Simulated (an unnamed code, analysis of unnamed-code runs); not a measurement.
**Migration in CaC2 (C2/m): Li_i hop between interstitial places, charge 0**

How high is the barrier when Li changes place in CaC2 (C2/m)? The case: Li_i hop between interstitial places, charge 0, in a cell of 36 host atoms with 1 Li put in.

Method: plane-wave PAW DFT, r2SCAN; nudged elastic band between two relaxed defect structures, in the unnamed code.

### 1. The structure

The cell holds 37 atoms: 12 Ca, 24 C and 1 Li. Cell: a = 11.472 Å, b = 8.119 Å, c = 7.402 Å, α = 105.0°, β = 90.0°, γ = 118.1°. It derives from CaC2 (space group C2/m). Nearest the centre at fractional (0.500, 0.500, 0.500): Li37 at 1.18 Å, C34 at 2.01 Å, C15 at 2.01 Å, C22 at 2.01 Å, C3 at 2.01 Å, Ca20 at 2.39 Å, Ca13 at 2.39 Å, C21 at 3.19 Å.

The cell's shortest repeat is 7.4 Å.

### 2. Relaxation of the start point, charge 0

A barrier is counted from a minimum, so both ends are relaxed first. Small random displacements break the symmetry of the ideal sites, so that the defect can distort if it gains by it. The cell holds an odd number of electrons, so the run is spin-polarised with the moment held at 1 μB.

Input file q0_M1.start/input.yaml:

```yaml
crystal:
  lattice:
    - [0.0, -11.47202954, 0.0]
    - [-7.16182549, 3.82400985, 0.00052577]
    - [2.16598813, 0.0, -7.07814921]
  atoms:
    - { symbol: Ca, position: [0.06770079, 0.20310236, 0.24657395] }
    - { symbol: Ca, position: [0.26563255, 0.29689764, 0.75342605] }
    - { symbol: C, position: [0.30694208, 0.42082625, 0.43576593] }
    - { symbol: C, position: [0.02639125, 0.07917375, 0.56423407] }
    - { symbol: C, position: [0.18267747, 0.04803241, 0.94177227] }
    - { symbol: C, position: [0.15065586, 0.45196759, 0.05822773] }
    - { symbol: Ca, position: [0.06770079, 0.70310236, 0.24657395] }
    - { symbol: Ca, position: [0.26563255, 0.79689764, 0.75342605] }
    - { symbol: C, position: [0.30694208, 0.92082625, 0.43576593] }
    - { symbol: C, position: [0.02639125, 0.57917375, 0.56423407] }
    - { symbol: C, position: [0.18267747, 0.54803241, 0.94177227] }
    - { symbol: C, position: [0.15065586, 0.95196759, 0.05822773] }
    - { symbol: Ca, position: [0.40103412, 0.20310236, 0.24657395] }
    - { symbol: Ca, position: [0.59896588, 0.29689764, 0.75342605] }
    - { symbol: C, position: [0.64027542, 0.42082625, 0.43576593] }
    - { symbol: C, position: [0.35972458, 0.07917375, 0.56423407] }
    - { symbol: C, position: [0.5160108, 0.04803241, 0.94177227] }
    - { symbol: C, position: [0.4839892, 0.45196759, 0.05822773] }
    - { symbol: Ca, position: [0.40103412, 0.70310236, 0.24657395] }
    - { symbol: Ca, position: [0.59896588, 0.79689764, 0.75342605] }
    - { symbol: C, position: [0.64027542, 0.92082625, 0.43576593] }
    - { symbol: C, position: [0.35972458, 0.57917375, 0.56423407] }
    - { symbol: C, position: [0.5160108, 0.54803241, 0.94177227] }
    - { symbol: C, position: [0.4839892, 0.95196759, 0.05822773] }
    - { symbol: Ca, position: [0.73436745, 0.20310236, 0.24657395] }
    - { symbol: Ca, position: [0.93229921, 0.29689764, 0.75342605] }
    - { symbol: C, position: [0.97360875, 0.42082625, 0.43576593] }
    - { symbol: C, position: [0.69305792, 0.07917375, 0.56423407] }
    - { symbol: C, position: [0.84934414, 0.04803241, 0.94177227] }
    - { symbol: C, position: [0.81732253, 0.45196759, 0.05822773] }
    - { symbol: Ca, position: [0.73436745, 0.70310236, 0.24657395] }
    - { symbol: Ca, position: [0.93229921, 0.79689764, 0.75342605] }
    - { symbol: C, position: [0.97360875, 0.92082625, 0.43576593] }
    - { symbol: C, position: [0.69305792, 0.57917375, 0.56423407] }
    - { symbol: C, position: [0.84934414, 0.54803241, 0.94177227] }
    - { symbol: C, position: [0.81732253, 0.95196759, 0.05822773] }
    - { symbol: Li, position: [0.472049, 0.416146, 0.614988] }
basis:
  ecutwfc: 500
  xc_grid: 2
hamiltonian:
  xc: r2scan
kpoints:
  mp_grid: { grid: [1, 1, 1] }
magnetization:
  spin_polarized: true
  initial_magnetization: 1
  spin_locking: { lock_magnetization: hard }
scf:
  occupations: { method: fixed }
  max_iter: 60
output:
  forces: true
relax:
  f_tol: 0.02
  max_steps: 70
  random_displacement: { amplitude: 0.03, seed: 5117 }
```

Run with:

```sh
$ dft run input.yaml --threads 4 --pin off --max-ram 7536MiB --backend cpu --events-out ev --progress --plain --runs-dir out
```

Numbers of over 12 decimals in the logs are rounded to 6 here.

Log:

```text
[... repeated set-up lines and file paths are left out, and long positions are rounded to six places ...]
Warning: This run holds its total moment fixed (magnetization.spin_locking.lock_magnetization: hard) and mixes its density by anderson or broyden (scf.mixing.algorithm, typed or taken by auto). [...]
The last accepted step is kept in <dir> (removed where the run ends without a failure and the disk answers)
Engine: dft, aarch64-unknown-linux-gnu
Pseudopotentials: kind: paw
Pseudopotential: Ca, paw, valence charge 10, recommended cutoff 500 eV (meta_gga), Ca.paw
Pseudopotential: C, paw, valence charge 4, recommended cutoff 500 eV (meta_gga), C.paw
Pseudopotential: Li, paw, valence charge 3, recommended cutoff 500 eV (meta_gga), Li.paw
Functional definition: r2SCAN
  parameter k0 = 0.174
  parameter k1 = 0.065
  parameter a1 = 4.9479
  exchange = r2scan_x(k0 = k0, k1 = k1, a1 = a1)
  correlation = r2scan_c
Crystal: 37 atoms, lattice volume = 581.532 Å³
Basis set: ecut = 500 eV, 14771 PW (Γ), exchange–correlation on 180×120×108 points (8 copies of the dense FFT grid, shifted against one another)
Bands: 147, of which v1, the nominal top of the filled ones, is band 110 counted from 1 (109 counted from 0)
Symmetry: 1 space group operations
k-points: 1
Non-local potential: Ca, projectors of the file, l = 0: 3, l = 1: 2, l = 2: 2
Non-local potential: C, projectors of the file, l = 0: 2, l = 1: 2, l = 2: 1
Non-local potential: Li, projectors of the file, l = 0: 3, l = 1: 2, l = 2: 1
PAW form: soft (Blöchl's): semilocal exchange-correlation on the pseudo side does not see the compensation charge
PAW frozen core: Ca, regenerated for the run's functional (the file was generated under x = pbe(κ = 0.804, μ = 0.219515), c = pbe(β = 0.066725))
PAW frozen core: C, regenerated for the run's functional (the file was generated under x = pbe(κ = 0.804, μ = 0.219515), c = pbe(β = 0.066725))
PAW one-centre angular grid: Ca, 302 points (default); XC on 160 Gauss nodes
PAW one-centre angular grid: C, 302 points (default); XC on 239 of its mesh's 2573 points in the sphere
PAW one-centre angular grid: Li, 302 points (default); XC on 327 of its mesh's 2665 points in the sphere
Initial density: superposition of atomic densities (chi_scale 0.1, normalization cell, long waves kept (reshape's long-wave potential 0.08 eV rms))
Starting moments: Σ|m| = 1 μB on 37 of 37 sites
Initial wavefunctions: pseudopotential atomic-orbital guess
Functional: x = r2scan, c = r2scan; τ floored in thin density (d = 2e-4 eV/Å³)
SCF iter   1: F=—  HF=-28116.880083 eV  |F-HF|=—  |Δ(HF+E_count)|=         —  Δρ=4.21e-2 (↑4.09e-2 ↓4.21e-2)  dr2=3.67e1  dr2_τ=1.79e0  dr2_m=2.15e-2  M=1.000 μB ∫|m|=1.017 μB  β_m=1.20  ethr=3.10e-3  ⟨swp⟩=5.0  Hψ=998  notcnv=0  defer=64
preconditioner: auto → Resta (q_TF=auto, 2.318 Å⁻¹)  ε∞=4.5  [insulator: Δε(μ)=0.491 eV  Ē_g=8.106 eV  n_scr=120 (ndim 8)  ℏωp=15.2 eV  f_vac=0.000  ε∞_Penn≈4.5]
spin=Collinear: Resta preconditioning applied to the charge; magnetization (m = ρ↑ − ρ↓) channel mixes plain (no charge-response kernel on spin).
SCF iter   2: F=—  HF=-28111.429155 eV  |F-HF|=—  |Δ(HF+E_count)|=    5.45e0  Δρ=2.84e-2 (↑2.84e-2 ↓2.84e-2)  dr2=1.67e1  dr2_τ=6.03e-2  dr2_m=6.78e-4  M=1.000 μB ∫|m|=1.099 μB  β_m=1.20  ethr=3.10e-3  ⟨swp⟩=2.0  Hψ=443  notcnv=0  defer=63  κ⁻¹=1.0e0(r=1)
SCF iter   3: F=—  HF=-28108.626850 eV  |F-HF|=—  |Δ(HF+E_count)|=    2.80e0  Δρ=1.00e-2 (↑9.99e-3 ↓1.00e-2)  dr2=1.95e0  dr2_τ=1.13e-2  dr2_m=1.00e-3  M=1.000 μB ∫|m|=1.145 μB  β_m=1.20  ethr=3.10e-3  ⟨swp⟩=2.0  Hψ=364  notcnv=0  defer=65  κ⁻¹=1.0e-1(r=2)
SCF iter   4: F=—  HF=-28108.569114 eV  |F-HF|=—  |Δ(HF+E_count)|=   5.77e-2  Δρ=4.97e-3 (↑4.97e-3 ↓4.97e-3)  dr2=5.38e-1  dr2_τ=4.48e-3  dr2_m=1.52e-4  M=1.000 μB ∫|m|=1.131 μB  β_m=1.20  ethr=8.91e-4  ⟨swp⟩=2.0  Hψ=392  notcnv=0  defer=68  κ⁻¹=4.9e-3(r=3)
SCF iter   5: F=—  HF=-28108.617446 eV  |F-HF|=—  |Δ(HF+E_count)|=   4.83e-2  Δρ=1.34e-3 (↑1.34e-3 ↓1.32e-3)  dr2=3.77e-2  dr2_τ=5.13e-4  dr2_m=6.09e-4  M=1.000 μB ∫|m|=1.107 μB  β_m=1.20  ethr=2.46e-4  ⟨swp⟩=3.0  Hψ=338  notcnv=0  defer=71  κ⁻¹=3.6e-4(r=4)
SCF iter   6: F=—  HF=-28108.623035 eV  |F-HF|=—  |Δ(HF+E_count)|=   5.59e-3  Δρ=9.84e-4 (↑9.64e-4 ↓9.84e-4)  dr2=1.61e-2  dr2_τ=2.36e-4  dr2_m=9.18e-5  M=1.000 μB ∫|m|=1.117 μB  β_m=1.20  ethr=1.72e-5  ⟨swp⟩=2.0  Hψ=321  notcnv=0  defer=71  κ⁻¹=3.5e-4(r=5)
SCF iter   7: F=—  HF=-28108.628099 eV  |F-HF|=—  |Δ(HF+E_count)|=   5.06e-3  Δρ=4.08e-4 (↑4.08e-4 ↓4.05e-4)  dr2=2.77e-3  dr2_τ=4.23e-5  dr2_m=2.28e-5  M=1.000 μB ∫|m|=1.120 μB  β_m=1.20  ethr=7.35e-6  ⟨swp⟩=2.0  Hψ=306  notcnv=0  defer=71  κ⁻¹=6.3e-5(r=6)
SCF iter   8: F=—  HF=-28108.630590 eV  |F-HF|=—  |Δ(HF+E_count)|=   2.49e-3  Δρ=1.86e-4 (↑1.86e-4 ↓1.77e-4)  dr2=4.39e-4  dr2_τ=1.23e-5  dr2_m=2.29e-6  M=1.000 μB ∫|m|=1.115 μB  β_m=1.20  ethr=1.27e-6  ⟨swp⟩=2.0  Hψ=405  notcnv=0  defer=71  κ⁻¹=9.1e-6(r=7)
SCF iter   9: F=—  HF=-28108.630771 eV  |F-HF|=—  |Δ(HF+E_count)|=   1.81e-4  Δρ=9.38e-5 (↑8.97e-5 ↓9.38e-5)  dr2=1.25e-4  dr2_τ=2.82e-6  dr2_m=5.12e-7  M=1.000 μB ∫|m|=1.116 μB  β_m=1.20  ethr=2.00e-7  ⟨swp⟩=2.0  Hψ=328  notcnv=0  defer=71  κ⁻¹=3.2e-6(r=8)
SCF iter  10: F=—  HF=-28108.630826 eV  |F-HF|=—  |Δ(HF+E_count)|=   5.49e-5  Δρ=2.53e-5 (↑2.48e-5 ↓2.53e-5)  dr2=1.19e-5  dr2_τ=1.82e-7  dr2_m=1.84e-7  M=1.000 μB ∫|m|=1.116 μB  β_m=1.20  ethr=5.69e-8  ⟨swp⟩=2.0  Hψ=424  notcnv=0  defer=71  κ⁻¹=1.1e-6(r=8)
SCF iter  11: F=—  HF=-28108.630833 eV  |F-HF|=—  |Δ(HF+E_count)|=   6.72e-6  Δρ=1.34e-5 (↑1.33e-5 ↓1.34e-5)  dr2=3.05e-6  dr2_τ=3.73e-8  dr2_m=2.77e-8  M=1.000 μB ∫|m|=1.116 μB  β_m=1.20  ethr=4.57e-9  ⟨swp⟩=3.5  Hψ=715  notcnv=0  κ⁻¹=1.2e-6(r=8)
SCF iter  12: F=-28108.630835 eV  HF=-28108.630834 eV  |F-HF|=5.85e-7  |Δ(HF+E_count)|=   1.73e-6  Δρ=7.84e-6 (↑7.79e-6 ↓7.84e-6)  dr2=1.05e-6  dr2_τ=1.29e-8  dr2_m=9.63e-9  M=1.000 μB ∫|m|=1.116 μB  ethr=1.39e-9  ⟨swp⟩=3.0  Hψ=613  notcnv=0
SCF 1 converged in 12 iterations: F = -28108.630835 eV  dr2 = 1.05e-6
  greatest PAW one-centre occupation: 0.999 electrons in one spin orbital (limit 2), on the Li atom at site 36 (counted from 0), in its partial waves of l = 0
relax step   1: F+E_penalty+E_count = -28108.63083494 eV  Δ(F+E_penalty+E_count) = +0.000e0 eV  max|allowed force component| = 3.115e0 eV/Å  Δτ_max = 0.0000 Å  (12 SCF iters, dr2 threshold 1.00e-5 eV, accepted)
[... the SCF cycles and remarks between the steps are left out from here to the last step ...]
[...]
SCF iter   6: F=—  HF=-28109.950768 eV  |F-HF|=—  |Δ(HF+E_count)|=   5.08e-7  Δρ=3.48e-6 (↑3.29e-6 ↓3.48e-6)  dr2=2.14e-7  dr2_τ=2.19e-9  dr2_m=1.70e-9  M=1.000 μB ∫|m|=1.117 μB  β_m=1.20  ethr=8.74e-10  ⟨swp⟩=2.0  Hψ=325  notcnv=0  defer=66  κ⁻¹=1.2e-4(r=5)
SCF iter   7: F=-28109.950768 eV  HF=-28109.950768 eV  |F-HF|=1.81e-8  |Δ(HF+E_count)|=   8.27e-8  Δρ=1.89e-6 (↑1.87e-6 ↓1.89e-6)  dr2=5.68e-8  dr2_τ=5.43e-10  dr2_m=1.72e-10  M=1.000 μB ∫|m|=1.117 μB  ethr=4.57e-11  ⟨swp⟩=3.0  Hψ=738  notcnv=0
SCF 10 converged in 7 iterations: F = -28109.950768 eV  dr2 = 5.68e-8
relax step  10: F+E_penalty+E_count = -28109.95076828 eV  Δ(F+E_penalty+E_count) = -1.261e-4 eV  max|allowed force component| = 1.125e-2 eV/Å  Δτ_max = 0.0040 Å  (7 SCF iters, accepted)
iter 1 solved again at ethr=2.60e-11 eV; its pass at ethr=3.10e-3 eV (dr2=5.70e-8 eV) is discarded
SCF iter   1: F=—  HF=-28109.950768 eV  |F-HF|=—  |Δ(HF+E_count)|=         —  Δρ=1.89e-6 (↑1.87e-6 ↓1.89e-6)  dr2=5.68e-8  dr2_τ=5.43e-10  dr2_m=1.72e-10  M=1.000 μB ∫|m|=1.117 μB  β_m=1.20  ethr=2.60e-11  ⟨swp⟩=1.0  Hψ=700  notcnv=0  defer=66
SCF iter   2: F=-28109.950768 eV  HF=-28109.950768 eV  |F-HF|=1.42e-8  |Δ(HF+E_count)|=   1.11e-8  Δρ=1.39e-6 (↑1.38e-6 ↓1.39e-6)  dr2=3.18e-8  dr2_τ=2.71e-10  dr2_m=1.88e-11  M=1.000 μB ∫|m|=1.117 μB  ethr=2.59e-11  ⟨swp⟩=3.0  Hψ=590  notcnv=0
SCF 11 converged in 2 iterations: F = -28109.950768 eV  dr2 = 3.18e-8
SCF converged after 2 iterations
Stability not checked: this state was not tested for a lower state beside it, because the mixer in use, unlike msr1, does not test its closes by its own steps (another_mixer; see scf.mixing.algorithm and scf.lower_state_search)
Magnetization: 1.0000 μB (110.0000 up, 109.0000 down)
Absolute magnetization: 1.1222 μB (∫|ρ↑−ρ↓|, with the PAW one-centre terms)
Spin contamination: 0.0021 ħ² per cell (⟨S²⟩ above its minimum at these occupations)
Per-site moments (μB) at R_I (Å): [(0.00341957, 1.067709), (0.00302922, 1.036480), (0.000320998, 0.517021), [... 34 left out ...]
Free energy (F): -28109.950768 eV
Harris-Foulkes:  -28109.950768 eV  (|F-HF|=1.42e-8)
Internal energy: -28109.950768 eV  (E = F + TS)
E sigma→0 (E₀):  -28109.950768 eV
Fermi energy:    7.312117 (↑ 7.312117, ↓ 4.131456) eV
--- Per-component energies (eV) ---
  E_band       = -2052.353815
  E_kinetic    = 5439.451632
  E_local      = -11664.083319  (includes V_loc(G=0)·N_el)
  E_nonlocal   = 1389.360511
  E_hartree    = 3671.983637
  E_xc         = -2773.511886
  E_vxc        = -3889.183611  (∫ρ·V_xc dr)
  E_paw        = -12798.021878  (= ΣΔE_a)
  E_vpaw       = -898.263867  (= ΣTr[D̂ρ^β])
  E_aug_tail   = -0.000066  (compensation charges beyond the density's cutoff)
  E_vtau       = 226.397421  (kinetic-family band-sum trace: ∫τ·v_τ [+ j·A + Jᵃ·Aᵃ] dr)
  E_ewald      = -11371.886846
  E_core_change = -3.242553  (= ΣΔE_core)
  E_smearing   = -0.000000  (= −TS)
  E_closure    = 0.000000  (closes the sum)
  Σ components = -28109.950768   (vs F -28109.950768, Δ=0.00e0)
--- Forces (eV/Å), atoms counted from 1 ---
  atom   1  Ca     0.00137014    -0.00040925    -0.00044167
  atom   2  Ca     0.00099796    -0.00175271     0.00179835
  atom   3  C      0.00496787    -0.00142880     0.00028547
  atom   4  C     -0.00064979     0.00262721    -0.00235647
  atom   5  C      0.00096110     0.00274860    -0.00103064
  atom   6  C      0.00147067     0.00264372     0.00336908
  atom   7  Ca    -0.00087661     0.00191620    -0.00230936
  atom   8  Ca    -0.00396296     0.00105110     0.00410727
  atom   9  C      0.00316091    -0.00000651     0.00629308
  atom  10  C     -0.00165254     0.00329084    -0.00454508
  atom  11  C      0.00146511    -0.00039915    -0.00132579
  atom  12  C     -0.00156911     0.00156981    -0.00031251
  atom  13  Ca     0.00031592    -0.00309893    -0.00097116
  atom  14  Ca     0.00217325    -0.00238442     0.00075074
  atom  15  C      0.00046957    -0.00461185     0.00604527
  atom  16  C     -0.00670333     0.00474251    -0.00541308
  atom  17  C      0.00009253     0.00210336    -0.00088712
  atom  18  C      0.00920726    -0.00451727    -0.01129317
  atom  19  Ca     0.00135206     0.00066596    -0.00238508
  atom  20  Ca     0.00034294    -0.00112095     0.00209335
  atom  21  C      0.00313518    -0.00331772     0.00327296
  atom  22  C     -0.00038702    -0.00204503    -0.00705448
  atom  23  C     -0.01017190     0.00469338     0.01002311
  atom  24  C     -0.00222262    -0.00108848     0.00027203
  atom  25  Ca     0.00286287     0.00210858     0.00157238
  atom  26  Ca     0.00201599     0.00187769     0.00107557
  atom  27  C      0.00271510    -0.00209050     0.00480906
  atom  28  C     -0.00560836     0.00059021    -0.00134491
  atom  29  C     -0.00197292    -0.00038353    -0.00156052
  atom  30  C     -0.00357801    -0.00043557    -0.00186908
  atom  31  Ca    -0.00280904     0.00118530    -0.00105506
  atom  32  Ca    -0.00127815    -0.00458841    -0.00007083
  atom  33  C      0.00104522    -0.00280418     0.00117644
  atom  34  C     -0.00377852     0.00045056    -0.00350960
  atom  35  C      0.00262425    -0.00053932     0.00069857
  atom  36  C      0.00135961    -0.00309760     0.00056667
  atom  37  Li     0.00462820     0.00589012    -0.00005142
  max |Σ_I F_I| component: 1.58e-3 eV/Å
--- Relaxed structure (10 steps of the walk, 8 accepted, 0 SCFs on fresh bases) ---
  F+E_penalty+E_count = -28109.95076828 eV   max|allowed force component| = 1.125e-2 eV/Å
  atoms:
    - { symbol: Ca, position: [0.069363, 0.200505, 0.245894] }
    - { symbol: Ca, position: [0.247649, 0.288411, 0.760635] }
    - { symbol: C, position: [0.312827, 0.414644, 0.426253] }
    - { symbol: C, position: [0.016505, 0.077965, 0.564828] }
    - { symbol: C, position: [0.179640, 0.039171, 0.938070] }
    - { symbol: C, position: [0.151810, 0.451830, 0.055898] }
    - { symbol: Ca, position: [0.072845, 0.706517, 0.252877] }
    - { symbol: Ca, position: [0.266032, 0.795469, 0.743109] }
    - { symbol: C, position: [0.319548, 0.936737, 0.445474] }
    - { symbol: C, position: [0.021104, 0.580783, 0.564067] }
    - { symbol: C, position: [0.183130, 0.555235, 0.945758] }
    - { symbol: C, position: [0.146655, 0.944355, 0.055494] }
    - { symbol: Ca, position: [0.404347, 0.192523, 0.208773] }
    - { symbol: Ca, position: [0.601280, 0.290065, 0.770750] }
    - { symbol: C, position: [0.638462, 0.420566, 0.442866] }
    - { symbol: C, position: [0.364807, 0.110284, 0.545167] }
    - { symbol: C, position: [0.506161, 0.042800, 0.939793] }
    - { symbol: C, position: [0.493059, 0.454258, 0.041216] }
    - { symbol: Ca, position: [0.409004, 0.702763, 0.236093] }
    - { symbol: Ca, position: [0.601320, 0.820775, 0.770018] }
    - { symbol: C, position: [0.644970, 0.921381, 0.444436] }
    - { symbol: C, position: [0.358833, 0.574973, 0.552507] }
    - { symbol: C, position: [0.500513, 0.534184, 0.912740] }
    - { symbol: C, position: [0.491371, 0.946416, 0.055673] }
    - { symbol: Ca, position: [0.735048, 0.202831, 0.258731] }
    - { symbol: Ca, position: [0.929999, 0.301520, 0.760176] }
    - { symbol: C, position: [0.979854, 0.419869, 0.441343] }
    - { symbol: C, position: [0.693097, 0.083434, 0.567933] }
    - { symbol: C, position: [0.850133, 0.053662, 0.952349] }
    - { symbol: C, position: [0.818302, 0.450800, 0.065943] }
    - { symbol: Ca, position: [0.733264, 0.700516, 0.252565] }
    - { symbol: Ca, position: [0.926243, 0.793971, 0.757481] }
    - { symbol: C, position: [0.975279, 0.917488, 0.441643] }
    - { symbol: C, position: [0.683135, 0.580950, 0.569079] }
    - { symbol: C, position: [0.848569, 0.549483, 0.951884] }
    - { symbol: C, position: [0.816602, 0.949738, 0.061837] }
    - { symbol: Li, position: [0.470923, 0.422067, 0.592986] }
```

Elapsed: 1.8 min, on 4 threads of Arm Neoverse V1, shared host; peak memory 1.2 GiB; 6.9 min of CPU time.

The steps of the relaxation:

| step | energy less that of the first step (eV) | largest force component (eV/Å) |
| --- | --- | --- |
| 1 | 0.0000 | 3.1146 |
| 2 | -1.0591 | 0.7553 |
| 3 | -1.1707 | 0.4181 |
| 4 | -1.2918 | 0.5039 |
| 5 | -1.2587 | 0.4999 |
| 6 | -1.3164 | 0.1350 |
| 7 | -1.3190 | 0.0239 |
| 8 | -1.3167 | 0.1077 |
| 9 | -1.3198 | 0.0225 |
| 10 | -1.3199 | 0.0113 |

Relaxation steps 5, 8 were tried and not accepted.

The atoms that moved most (Å, from the sites as typed, ahead of the random displacement, the mean shift of all atoms taken out):

| atom | dx | dy | dz | length |
| --- | --- | --- | --- | --- |
| C16 | -0.260 | 0.056 | 0.131 | 0.297 |
| Ca13 | -0.002 | -0.083 | 0.263 | 0.276 |
| C23 | 0.040 | 0.120 | 0.201 | 0.238 |
| Ca2 | 0.080 | 0.169 | -0.055 | 0.195 |
| Ca20 | -0.131 | 0.060 | -0.122 | 0.189 |
| Li37 | -0.086 | 0.031 | 0.151 | 0.177 |
| Ca14 | 0.090 | -0.057 | -0.127 | 0.166 |
| C18 | -0.049 | -0.100 | 0.116 | 0.161 |

Final coordinates:

```xyz
37
Lattice="0.0000 -11.4720 0.0000 -7.1618 3.8240 0.0005 2.1660 0.0000 -7.0781" Properties=species:S:1:pos:R:3 pbc="T T T"
Ca   -0.9034   -0.0290   -1.7404
Ca   -0.4180   -1.7382   -5.3837
C    -2.0463   -2.0032   -3.0169
C     0.6650    0.1088   -3.9979
C     1.7513   -1.9110   -6.6398
C    -3.1148   -0.0138   -0.3954
Ca   -4.5122    1.8660   -1.7895
Ca   -4.0874   -0.0100   -5.2594
C    -5.7439   -0.0838   -3.1526
C    -2.9377    1.9788   -3.9922
C    -1.9280    0.0224   -6.6939
C    -6.6431    1.9288   -0.3923
Ca   -0.9266   -3.9025   -1.4776
Ca   -0.4080   -5.7887   -5.4553
C    -2.0528   -5.7162   -3.1345
C     0.3910   -3.7634   -3.8587
C     1.7291   -5.6430   -6.6520
C    -3.1640   -3.9193   -0.2915
Ca   -4.5217   -2.0047   -1.6707
Ca   -4.2104   -3.7597   -5.4499
C    -5.6361   -3.8757   -3.1453
C    -2.9211   -1.9178   -3.9104
C    -1.8487   -3.6992   -6.4602
C    -6.6575   -2.0179   -0.3936
Ca   -0.8922   -7.6569   -1.8312
Ca   -0.5129   -9.5160   -5.3805
C    -2.0511   -9.6353   -3.1237
C     0.6326   -7.6322   -4.0199
C     1.6785   -9.5475   -6.7408
C    -3.0857   -7.6637   -0.4665
Ca   -4.4699   -5.7332   -1.7873
Ca   -4.0456   -7.5897   -5.3611
C    -5.6143   -7.6799   -3.1255
C    -2.9280   -5.6154   -4.0277
C    -1.8735   -7.6336   -6.7373
C    -6.6679   -5.7363   -0.4372
Li   -1.7384   -3.7885   -4.1970
```

Neighbours of Li37 at the end:

```
atom  distance (Å)
 C16         2.156
  C3         2.162
 C34         2.187
 C15         2.224
 C22         2.232
 C23         2.268
Ca14         2.712
 Ca2         2.712
Ca20         2.772
```

Read from the output:

```yaml
free_energy: -28109.9508 eV
total_moment: 1 μB
integral_of_the_absolute_spin_density: 1.122 μB
spin_contamination: 0.002067
largest_move_from_the_ideal_geometry_of_this_structure_a_common_shift_of_the_far_atoms_taken_out: 0.3228 Å
```

The relaxation gained 1.320 eV and ended with a largest force component of 0.011 eV/Å.

(Part 1 of 4 ends here.)

[Logs are printed without paths, hosts, clocks, repeated set-up lines and the standing remarks that a program may print on its own settings, such as how far it seeks lower states.]

[Hosts, paths, dates, database ids (printed as entryN), source tags and the programs' standing remarks are cut or masked in the printed files.]
